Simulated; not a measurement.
## ZnNi: parallel and opposed starts: cost of one run

r²SCAN; plane-wave spin-polarised DFT, collinear, default PAW files, self-consistent single point. The cell holds 2 atoms.

The database entry behind the starting cell is an old determination (1936), so it need not match the best structure at ambient conditions.

Input file input.yaml:

```yaml
crystal:
  lattice:
    - [2.7541809127, 0.0, 0.0]
    - [0.0, 2.7541809127, 0.0]
    - [0.0, 0.0, 3.214]
  atoms:
    - { symbol: Zn, position: [0.5, 0.5, 0.5] }
    - { symbol: Ni, position: [0.0, 0.0, 0.0], spin: 1.0 }
magnetization:
  spin_polarized: true
kpoints:
  mp_grid: { grid: [14, 14, 12] }
hamiltonian:
  xc: r2scan
scf:
  occupations: { method: fermi_dirac, width: 0.05 }
  lower_state_search: "off"
checkpoint:
  write: ground.run
  compress: false
  write_wavefunctions: false
  write_every: 100000
```

Launch:

```console
$ dft run input.yaml --threads 2 --pin off --max-ram 5120MiB --backend cpu --events-out ev --progress --plain --runs-dir out
```

The cutoff in use is 500 eV. For reference, a run of the same kind (4 atoms, 196 k-points, 38 bands, 1,251 plane waves and two spins; 21 SCF cycles) took 77 s and 0.99 GiB on the same hardware.

Q: Estimate wall time and peak memory on 2 threads of Arm Neoverse V2, shared host.

A cutoff of 500 eV is a sphere of radius 11.5 Å⁻¹, so a cell of 24 Å³ holds about V·G³/6π² = 619 plane waves. Symmetry cuts the 14×14×12 mesh from 2352 to 252 points. The run has 252 k-points, 20 bands, 611 plane waves and two spins. Taking the work of a cycle as k-points × spins × bands × plane waves, that is 0.33 times the reference, or 25 s at the reference's 21 cycles. The run needed 22 SCF cycles, which makes it about 27 s. One copy of the wavefunctions takes 0.092 GiB at 16 bytes a coefficient, against 0.28 GiB in the reference; grids, projectors and work arrays come on top. Measured: about 36 s, with a peak of 0.53 GiB. The run took longer than this simple count says.

[Logs and program files are shortened in this print: banners, set-up blocks, solver, clock and traceback lines can be left out without a mark of their own.]

[Logs are printed without paths, hosts, clocks, repeated set-up lines and the standing remarks that a program may print on its own settings, such as how far it seeks lower states.]

[Hosts, paths, dates, database ids (printed as entryN), source tags and the programs' standing remarks are cut or masked in the printed files.]

[Where a cell is said to come from a database of computed structures, the database is the Materials Project.]
